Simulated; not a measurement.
# Electron–phonon scattering in Pr (P6_3/mmc), part 2 of 3

Question: is the lattice of Pr (P6_3/mmc) stable, and if so, what are its coupling constant and resistivity?

DFT PBE, scalar-relativistic, plane waves, norm-conserving pseudopotentials, 4f of the trivalent lanthanide in the core.

So far. Step 2 (Relaxing cell and atoms): The largest force is now zero by symmetry and the largest stress component 0.042 GPa. Step 3 (Relaxing tightly for phonons): The largest force is now zero by symmetry and the largest stress component 0.0034 GPa, small enough for phonons. The relaxed cell has a = 3.727, c = 12.093 Å (conventional setting).

### 4. Coupling and resistivity: q 2×2×1, k 6×6×2, scattering 8×8×8

The cheapest meshes give a first estimate and the cost of a run.

Contents of input.yaml:

```yaml
crystal:
  lattice:
    - [3.7272092444, 0.0, 0.0]
    - [-1.8636046222, 3.2278578909, 0.0]
    - [0.0, 0.0, 12.093180936]
  atoms:
    - { symbol: Pr, position: [0.0, 0.0, 0.0] }
    - { symbol: Pr, position: [0.0, 0.0, 0.5] }
    - { symbol: Pr, position: [0.3333333333, 0.6666666667, 0.75] }
    - { symbol: Pr, position: [0.6666666667, 0.3333333333, 0.25] }
kpoints:
  mp_grid: { grid: [6, 6, 2] }
hamiltonian:
  xc: pbe
  pseudopotentials:
    kind: nc
    paw: { Pr: "pseudopotentials/pbe/nc/lanthanide_3plus/Pr.nc.paw" }
scf:
  occupations: { method: methfessel_paxton, width: 0.2 }
output:
  eigenvalues: true
phonons:
  method: dfpt
  qmesh: [2, 2, 1]
  temperatures: { t_max: 1000, t_step: 50 }
  qpath:
    path:
      - [[0.0, 0.0, 0.0], [0.5, 0.0, 0.0], [0.33333333, 0.33333333, 0.0], [0.0, 0.0, 0.0], [0.0, 0.0, 0.5], [0.5, 0.0, 0.5], [0.33333333, 0.33333333, 0.5], [0.0, 0.0, 0.5]]
      - [[0.5, 0.0, 0.5], [0.5, 0.0, 0.0]]
      - [[0.33333333, 0.33333333, 0.5], [0.33333333, 0.33333333, 0.0]]
    npoints: 10
  electrical_resistivity:
    mesh: [8, 8, 8]
    temperatures: [20.0, 50.0, 80.0, 100.0, 150.0, 200.0, 273.0, 300.0, 400.0, 500.0, 600.0, 800.0]
  superconductivity: { mesh: [8, 8, 8], eliashberg_equations: false }
  electron_occupations: "off"
```

Run with:

```
> dft run input.yaml --threads 8 --pin off --max-ram 20480MiB --backend cpu --events-out ev --progress --plain --runs-dir out
```

Numbers of over 12 decimals in the logs are rounded to 6 here.

What it wrote:

```text
Warning: phonons: the dynamical matrix that this run interpolates holds no multipole term above the dipole-dipole one, and a site of this crystal is no centre of inversion, so its interpolated transverse optical and acoustic branches and sound speeds can stay off near Gamma, and the density of states and the thermodynamics with them. What a run solves at a wave vector of phonons.qpoints, Gamma apart, where the deck admits one, is free of this, and under fd what a larger phonons.supercell samples
[...]
Crystal: 4 atoms, lattice volume = 145.492 Å³
Basis set: ecut = 653.07327 eV, 5565 PW (Γ), exchange–correlation on 64×64×216 points (8 copies of the dense FFT grid, shifted against one another)
Bands: 27, of which v1, the nominal top of the filled ones, is band 22 counted from 1 (21 counted from 0)
Symmetry: 24 space group operations
k-points: 14 of 72
[...]
SCF iter   1: F=—  HF=-4010.360302 eV  |F-HF|=—  |Δ(HF+E_count)|=         —  Δρ=8.86e-3  dr2=1.45e-1  ethr=3.10e-3  ⟨swp⟩=4.9  Hψ=3120  notcnv=0
automatic band count: the SCF goes on with 32 bands, as 27 were too few: they end inside the smearing window of the response
[...]
SCF iter   2: F=—  HF=-4010.319126 eV  |F-HF|=—  |Δ(HF+E_count)|=   4.12e-2  S|Δr|=    0.00e0  Δρ=5.51e-3  dr2=5.77e-2  ethr=3.30e-4  ⟨swp⟩=1.1  Hψ=575  notcnv=0
[...]
SCF iter   9: F=-4010.301145 eV  HF=-4010.301145 eV  |F-HF|=4.55e-13  |Δ(HF+E_count)|=  5.68e-11  S|Δr|=    0.00e0  Δρ=9.19e-8  dr2=8.45e-12  ethr=1.00e-12  ⟨swp⟩=9.6  Hψ=2490  notcnv=0
SCF 1 converged in 9 iterations: F = -4010.301145 eV  dr2 = 8.45e-12
[...]
SCF iter   5: F=-4010.301145 eV  HF=-4010.301145 eV  |F-HF|=9.09e-13  |Δ(HF+E_count)|=  1.46e-11  S|Δr|=    0.00e0  Δρ=3.44e-8  dr2=2.45e-12  ethr=1.00e-12  ⟨swp⟩=2.1  Hψ=1120  notcnv=0
SCF 2 converged in 5 iterations: F = -4010.301145 eV  dr2 = 2.45e-12
phonons: the bands overlap, so this run is a metal and interpolates without the dipole-dipole term. If the crystal is really an insulator or semiconductor, its LO-TO splitting is missing
NSCF: frozen V_eff on 14 k-points
WARN: eigensolver did not converge in 2 slots of this pass, the one above among them; of largest residual over every band (k=6): 1 band(s) unlocked (lowest unlocked band 31, counted from 0; max residual 9.42e-4 eV among the unlocked bands, 9.42e-4 eV over every band); of lowest unlocked band (k=2): band 31
[...]
DFPT response loops at q = (0, 0, 0) (fractional): preconditioner auto → Kerker (q_TF=auto, 2.235 Å⁻¹) (partly filled bands, converged f_vac=0.000); β = 1.00, the filter's whole step (`scf.mixing.beta` (0.50) is not read by the response loops under this deck's `scf.mixing.preconditioner`; to damp them name `kerker` or `kerker_dos`, under which they read `scf.mixing.beta`, and type it under 1.00, their step now; both keys bind the ground state too); Broyden in place of MSR1
[...]
Bands: 32, of which v1, the nominal top of the filled ones, is band 22 counted from 1 (21 counted from 0)
SCF iter   1: F=—  HF=-4010.360302 eV  |F-HF|=—  |Δ(HF+E_count)|=         —  Δρ=8.86e-3  dr2=1.45e-1  ethr=3.10e-3  ⟨swp⟩=4.9  Hψ=1657  notcnv=0
[...]
SCF iter   9: F=-4010.301145 eV  HF=-4010.301145 eV  |F-HF|=1.36e-12  |Δ(HF+E_count)|=  5.68e-11  S|Δr|=    0.00e0  Δρ=9.17e-8  dr2=8.55e-12  ethr=1.00e-12  ⟨swp⟩=2.4  Hψ=1280  notcnv=0
SCF 3 converged in 9 iterations: F = -4010.301145 eV  dr2 = 8.55e-12
[...]
SCF converged after 9 iterations
Stability not checked: this state was not tested for a lower state beside it, because cold or Methfessel-Paxton smearing, or corrected tetrahedra, fill the levels in a way that the test cannot read (fill_not_monotonic; see scf.lower_state_search)
Free energy (F): -4010.301145 eV
[...]
Internal energy: -4010.318190 eV  (E = F + TS)
E sigma→0 (E₀):  -4010.305406 eV
Entropy (-TS):   0.017046 eV (4.261 meV/atom)
Fermi energy:    10.642076 eV
[...]
--- Band table (eV; the first three rows and the last of 14) ---
  k-point 0: bands = [... 18 lower, 8.2630, 8.7394, 11.3312, 11.3703, 11.8809, 11.8809, 11.9593, 11.9593, ... 6 higher]
  k-point 1: bands = [... 18 lower, 8.7317, 8.7317, 11.7437, 11.7437, 11.9488, 11.9488, 12.0164, 12.0164, ... 6 higher]
  k-point 2: bands = [... 18 lower, 8.8062, 9.3471, 10.7444, 10.9961, 11.1620, 11.2809, 11.5658, 11.9318, ... 6 higher]
  k-point 13: bands = [... 18 lower, 10.2098, 10.2098, 10.4470, 10.4470, 10.5168, 10.5168, 11.5376, 11.5376, ... 6 higher]
--- Phonons (Γ-DFPT): 4 representative perturbations + reference (Σ response iterations 18) ---
  ASR residual: 3.025e-5 → 0.000e0 eV/Å²; symmetrization residual: 3.435e-8 eV/Å²
  ASR residual per site (eV/Å²): 8.17e-6 8.17e-6 3.02e-5 3.02e-5
  Γ frequencies (cm⁻¹): 0.00 0.00 0.00 39.86 39.86 41.26 41.26 47.80 47.80 83.18 84.31 96.58
--- Phonons (arbitrary-q DFPT): 2 irreducible q on the 2×2×1 mesh ---
  q = [0.0000, 0.0000, 0.0000] (star 1, of the zone-centre solve; hermiticity 2.25e-8, symmetrization 7.47e-14): -0.00 -0.00 0.00 39.86 39.86 41.26 41.26 47.80 47.80 83.18 84.31 96.58
  q = [0.0000, -0.5000, 0.0000] (star 3, 6 solved perturbations on 26 of 72 k-point pairs; hermiticity 2.93e-7, symmetrization 1.80e-7, the responses' own estimated error 2.4e-7 eV/Å²): 45.96 55.87 59.11 63.07 75.20 86.76 87.29 95.06 95.69 95.95 102.87 114.67
  sum rule: each row above includes the acoustic sum rule's correction from the zone centre's row sums; it moved no ω² by more than (0.24 cm⁻¹)²
  mesh force constants: q→R imaginary residual 1.34e-17; ASR residual 3.025e-5 → 0.000e0 eV/Å²; symmetrization residual 3.109e-15 eV/Å²
  interpolated dispersion: 93 rows × 12 modes
  density of states and harmonic sums: on the 20×20×5 q-mesh, interpolated from the force constants of a 2×2×1 supercell (no non-analytic term)
  largest difference from the sums on the solved wave vectors: F 1.74e-1 eV, S 2.38e-4 and C_V 6.45e-5 eV/K
  zero-point energy: 0.055506 eV/cell   skipped modes (ω ≤ 0): 3   left out of the sums: 1.25e-4 of the cell's modes: C_V's classical limit lies that fraction below 3 k_B per atom; for a crystal, a wire or a layer, F and S can be off by more, and a phonons.interpolated_qmesh denser along its periods is the remedy for the sampling
--- Electrical resistivity: potentials and phonons of a 2×2×1 supercell ---
  scattering by harmonic phonons alone, with no dipole-dipole term; scattering by other electrons, impurities, surfaces and spin disorder is left out, and so is spin–orbit coupling
  the resistivity is that of a variational response, whose dependence on the energy is improved iteratively
  at the Fermi level of each mesh (of a tensor a third of its trace):
           mesh   spin    states/(eV spin)  plasma energy (eV)         λ      λ_tr    ħω_log (meV)
          8×8×8                     2.8872              4.0507    0.7194    0.7149           8.531
          4×4×4                     2.1640              3.0615    0.5495    0.5519           8.405
  resistivity on the deck's mesh, µΩ·cm:
     T (K)       trace/3  mesh converged            xx            yy            zz    lowest order   relaxation time
     20.00     4.7691e-1              no     5.3667e-1     5.3667e-1     3.5738e-1       7.1210e-1         4.9318e-1
     50.00      5.9446e0              no      6.9167e0      6.9167e0      4.0005e0        6.4138e0          5.9586e0
     80.00      1.2354e1              no      1.4454e1      1.4454e1      8.1544e0        1.2704e1          1.2335e1
    100.00      1.6396e1              no      1.9203e1      1.9203e1      1.0783e1        1.6741e1          1.6361e1
    150.00      2.6062e1              no      3.0549e1      3.0549e1      1.7088e1        2.6510e1          2.5993e1
    200.00      3.5472e1              no      4.1595e1      4.1595e1      2.3226e1        3.6080e1          3.5371e1
    273.00      4.9042e1              no      5.7521e1      5.7521e1      3.2082e1        4.9919e1          4.8905e1
    300.00      5.4026e1              no      6.3366e1      6.3366e1      3.5347e1        5.5011e1          5.3879e1
    400.00      7.2366e1              no      8.4815e1      8.4815e1      4.7470e1        7.3789e1          7.2205e1
    500.00      9.0594e1              no      1.0599e2      1.0599e2      5.9798e1        9.2503e1          9.0460e1
    600.00      1.0878e2              no      1.2694e2      1.2694e2      7.2465e1        1.1122e2          1.0872e2
    800.00      1.4503e2              no      1.6808e2      1.6808e2      9.8931e1        1.4871e2          1.4524e2
  mean free path at 20 K (of a tensor a third of its trace): 361 nm by what each carries, 273 by the Fermi surface alone
  Hall coefficient in a weak field at 20 K (a third of the trace): -1.760e-11 m³/C (how far it moves between the two finest meshes is not known); by each state's relaxation time: -2.115e-11 m³/C; by a constant relaxation time: -2.879e-11 m³/C
[...]
the resistivity times a path that all electrons share, by the Fermi surface of the deck's mesh alone (a third of the trace): 1.299e-15 Ω·m²
  not converged in the mesh (λ; λ_tr; the resistivity at 20 K by 73.23 %; the resistivity at 50 K by 79.02 %; the resistivity at 80 K by 78.50 %; the resistivity at 100 K by 77.40 %; the resistivity at 150 K by 74.91 %; the resistivity at 200 K by 74.09 %; the resistivity at 273 K by 75.46 %; the resistivity at 300 K by 76.42 %; the resistivity at 400 K by 80.58 %; the resistivity at 500 K by 84.50 %; the resistivity [...]
  vibrations of 4 cells: unjudged by the run; compare a larger repeat
  the changes of the potential over all sites missed a rigid shift's by 0.00 % (the site terms' by 0.00 %)
  between the force constants' wavevectors the phonons are obtained by Fourier interpolation alone: phonons.electron_occupations is off
--- Superconductivity: potentials and phonons of a 2×2×1 supercell ---
  pairing by harmonic phonons, in the closed forms alone; spin fluctuations are left out, and so is spin–orbit coupling
           mesh         λ    ħω_log (meV)  μ* declared at (meV)
          8×8×8    0.7194           8.531                9.262
          4×4×4    0.5495           8.405                9.127
  λ by the species' shares of the modes' patterns: Pr 0.7194
  transition temperature on the deck's mesh (K), isotropic and anisotropic, restricted to the Fermi surface (FSR) and over the full bandwidth (FBW), and the last with the density of states resolved in a narrower window:
        μ*   McMillan   Allen–Dynes      iso. FSR      iso. FBW    aniso. FSR    aniso. FBW  narrow window
      0.08      4.267         4.434             -             -             -             -              -
      0.10      3.676         3.807             -             -             -             -              -
      0.12      3.118         3.220             -             -             -             -              -
      0.13      2.852         2.941             -             -             -             -              -
      0.14      2.596         2.674             -             -             -             -              -
      0.16      2.115         2.174             -             -             -             -              -
      0.20      1.292         1.323             -             -             -             -              -
  not judged without the Eliashberg equations: between neighbouring meshes, the two finest first, λ moves by 23.62 %
  vibrations of 4 cells: unjudged by the run; compare a larger repeat
[...]
```

The job ended after 85 s (8 threads of Arm Neoverse V2, shared host; peak memory 2.4 GiB).

Numbers from this step:

| Quantity | Value |
| --- | --- |
| zero point energy | 0.05551 eV/cell |
| share of imaginary modes in the plain interpolation between solved wavevectors | 0 |
| highest frequency, solved or plainly interpolated | 114.7 cm⁻¹ |
| Debye temperature (second moment) | 144 K |
| resistivity at 300 K | 54.03 μΩ cm, mean of the axes |
| coupling constant λ | 0.7194 |
| density of states at the Fermi level | 2.887 states/eV a spin and cell |
| log mean phonon energy ħω_log | 8.531 meV |
| transport coupling constant λ_tr | 0.7415, 0.7415, 0.6618 (xx, yy, zz) |
| Drude plasma energy | 3.7, 3.7, 4.674 eV (xx, yy, zz) |
| resistivity times mean free path | 14.56, 14.56, 9.865 × 10⁻¹⁶ Ω m² (xx, yy, zz) |
| second-moment phonon energy ħω₂ | 9.262 meV |

Resistivity, by row:

| T (K) | ρ_xx (μΩ cm) | ρ_yy | ρ_zz | ρ by Ziman's lowest order, mean | ρ by relaxation times, mean | within 2 % of the coarser mesh |
| --- | --- | --- | --- | --- | --- | --- |
| 20 | 0.5367 | 0.5367 | 0.3574 | 0.7121 | 0.4932 | no |
| 50 | 6.917 | 6.917 | 4 | 6.414 | 5.959 | no |
| 80 | 14.45 | 14.45 | 8.154 | 12.7 | 12.34 | no |
| 100 | 19.2 | 19.2 | 10.78 | 16.74 | 16.36 | no |
| 150 | 30.55 | 30.55 | 17.09 | 26.51 | 25.99 | no |
| 200 | 41.59 | 41.59 | 23.23 | 36.08 | 35.37 | no |
| 273 | 57.52 | 57.52 | 32.08 | 49.92 | 48.9 | no |
| 300 | 63.37 | 63.37 | 35.35 | 55.01 | 53.88 | no |
| 400 | 84.81 | 84.81 | 47.47 | 73.79 | 72.21 | no |
| 500 | 106 | 106 | 59.8 | 92.5 | 90.46 | no |
| 600 | 126.9 | 126.9 | 72.47 | 111.2 | 108.7 | no |
| 800 | 168.1 | 168.1 | 98.93 | 148.7 | 145.2 | no |

Some states were left unconverged by the eigensolver. By its own test the run is not converged in the mesh. λ = 0.719 and 54.0 μΩ cm at 300 K. The run's own test puts 76 % between its two finest meshes on the component of the resistivity at 300 K that moves most, so it is not converged. By the run's own test λ moves by 24 % between its two finest scattering meshes.

### 5. Coupling and resistivity: q 3×3×1, k 6×6×2, scattering 12×12×8

The next rung changes the q mesh, which sets the reach of the force constants and couplings; the scattering mesh, which samples the Fermi surface; the phonon self-energy between the q points, now taken in.

input.yaml: that of step 4 with these lines changed.

```diff
@@ -23,3 +23,3 @@
   method: dfpt
-  qmesh: [2, 2, 1]
+  qmesh: [3, 3, 1]
   temperatures: { t_max: 1000, t_step: 50 }
@@ -32,5 +32,4 @@
   electrical_resistivity:
-    mesh: [8, 8, 8]
+    mesh: [12, 12, 8]
     temperatures: [20.0, 50.0, 80.0, 100.0, 150.0, 200.0, 273.0, 300.0, 400.0, 500.0, 600.0, 800.0]
-  superconductivity: { mesh: [8, 8, 8], eliashberg_equations: false }
-  electron_occupations: "off"
+  superconductivity: { mesh: [12, 12, 8] }
```

What it wrote:

```text
[...]
Crystal: 4 atoms, lattice volume = 145.492 Å³
Basis set: ecut = 653.07327 eV, 5565 PW (Γ), exchange–correlation on 64×64×216 points (8 copies of the dense FFT grid, shifted against one another)
Bands: 27, of which v1, the nominal top of the filled ones, is band 22 counted from 1 (21 counted from 0)
Symmetry: 24 space group operations
k-points: 14 of 72
[...]
gaps at the Fermi level over the full bandwidth under μ* = 0.1, 1.129 K: 0.526 to 0.900 meV
[...]
not converged in the mesh (λ): between neighbouring meshes, the two finest first, λ moves by 3.00 % and the anisotropic transition temperature over the full bandwidth at μ* = 0.13 by 2.96 %; converged means that the two finest part by at most 2.00 % and 5.00 %
  vibrations of 9 cells: unjudged by the run; compare a larger repeat
[...]
[key lines of the parts left out:]
SCF converged after 9 iterations
Free energy (F): -4010.301145 eV
Fermi energy:    10.642076 eV
```

It took 4.8 min on 8 threads; peak memory 4.5 GiB; 36 min of CPU time.

Numbers from this step:

```yaml
zero_point_energy: 0.05757 eV/cell
highest_frequency_solved_or_plainly_interpolated: 118 cm⁻¹
debye_temperature_second_moment: 149 K
resistivity_at_300_k: 60.51 μΩ cm, mean of the axes
coupling_constant_lambda: 0.8099
density_of_states_at_the_fermi_level: 2.851 states/eV a spin and cell
log_mean_phonon_energy_omega_log: 7.915 meV
transport_coupling_constant_lambda_tr: 0.8331, 0.8331, 0.7467 (xx, yy, zz)
drude_plasma_energy: 3.681, 3.681, 4.674 eV (xx, yy, zz)
resistivity_times_mean_free_path: 14.39, 14.39, 10.36 × 10⁻¹⁶ Ω m² (xx, yy, zz)
second_moment_phonon_energy_omega: 8.595 meV
```

The run reports squared frequencies that differ by up to 31 % between the solve mesh and the fine mesh. Some states were left unconverged by the eigensolver. By its own test the run is not converged in the mesh. λ = 0.810 and 60.5 μΩ cm at 300 K, against 0.719 and 54.0 in the run with q 2×2×1, k 6×6×2, scattering 8×8×8 (+12.6 % and +12.0 %).

(Continued in part 3 of 3.)

[Logs are printed without paths, hosts, clocks, repeated set-up lines and the standing remarks that a program may print on its own settings, such as how far it seeks lower states.]

[Hosts, paths, dates, database ids (printed as entryN), source tags and the programs' standing remarks are cut or masked in the printed files.]
